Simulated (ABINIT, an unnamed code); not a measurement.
Planning a run of ABINIT 10.8.3 on MoSe2 (P6_3/mmc). The input:

```
acell 3*1.0 Angstrom
rprim 
  3.287999999975 0.000000000006 0.000000000000
  -1.643999999993 2.847491527619 0.000000000000
  0.000000000000 0.000000000000 12.900000000000
ntypat 2
znucl 42 34
natom 6
typat 1 1 2 2 2 2
xred 
  0.333333333333 0.666666666667 0.250000000000
  0.666666666667 0.333333333333 0.750000000000
  0.333333333333 0.666666666667 0.625000000000
  0.666666666667 0.333333333333 0.125000000000
  0.333333333333 0.666666666667 0.875000000000
  0.666666666667 0.333333333333 0.375000000000
pp_dirpath "pseudos"
pseudos "Mo.upf, Se.upf"
ecut 39
ngkpt 6 6 2
nshiftk 1
shiftk 0.11 0.21 0.31
kptopt 3
chksymbreak 0
istwfk *1
occopt 1
irdwfk 1
optdriver 99
bs_calctype 1
mbpt_sciss 0.763 eV
bs_loband 38
nband 56
bs_exchange_term 1
bs_coulomb_term 21
bs_coupling 0
bs_algorithm 2
bs_freq_mesh 0 8 0.05 eV
zcut 0.15 eV
ecuteps 3
ecutwfn 19.5
inclvkb 2
mdf_epsinf 11.55
irdden 1
bs_haydock_niter 300
bs_haydock_tol -0.02 0
indata_prefix "in"
outdata_prefix "out"
tmpdata_prefix "tmp"
```

The database entry behind the starting cell has ideal inner coordinates that were not refined, so it need not match the best structure at ambient conditions.

```sh
OMP_NUM_THREADS=1 mpirun -n 8 abinit run.abi > log
```

Question: Estimate wall time and host memory on 8 MPI ranks of Arm Neoverse V1, shared host.

It took 9.3 min; on shared hardware allow 4.7 min to 19 min. Peak host memory was 5.9 GiB.

The kernel grows as the square of the matrix size, and full diagonalisation as its cube.

[Paths, hosts, dates, memory and timing lines, banners, echoed tables and standing remarks are left out of the program output.]

[Logs are printed without paths, hosts, clocks, repeated set-up lines and the standing remarks that a program may print on its own settings, such as how far it seeks lower states.]

[Runs of the session that timed out or met a known fault of the program may be left out.]

[Hosts, paths, dates, database ids (printed as entryN), source tags and the programs' standing remarks are cut or masked in the printed files.]

[G0W0 gaps are taken among the corrected bands and points alone; a level outside them can change the order at an edge.]

[Where the unnamed code stands beside ABINIT at settings called matched, ABINIT's density can come from a denser mesh and the files from another edition; pairs whose starting gaps differed by over 0.03 eV were left out, so agreement reads better than it is.]
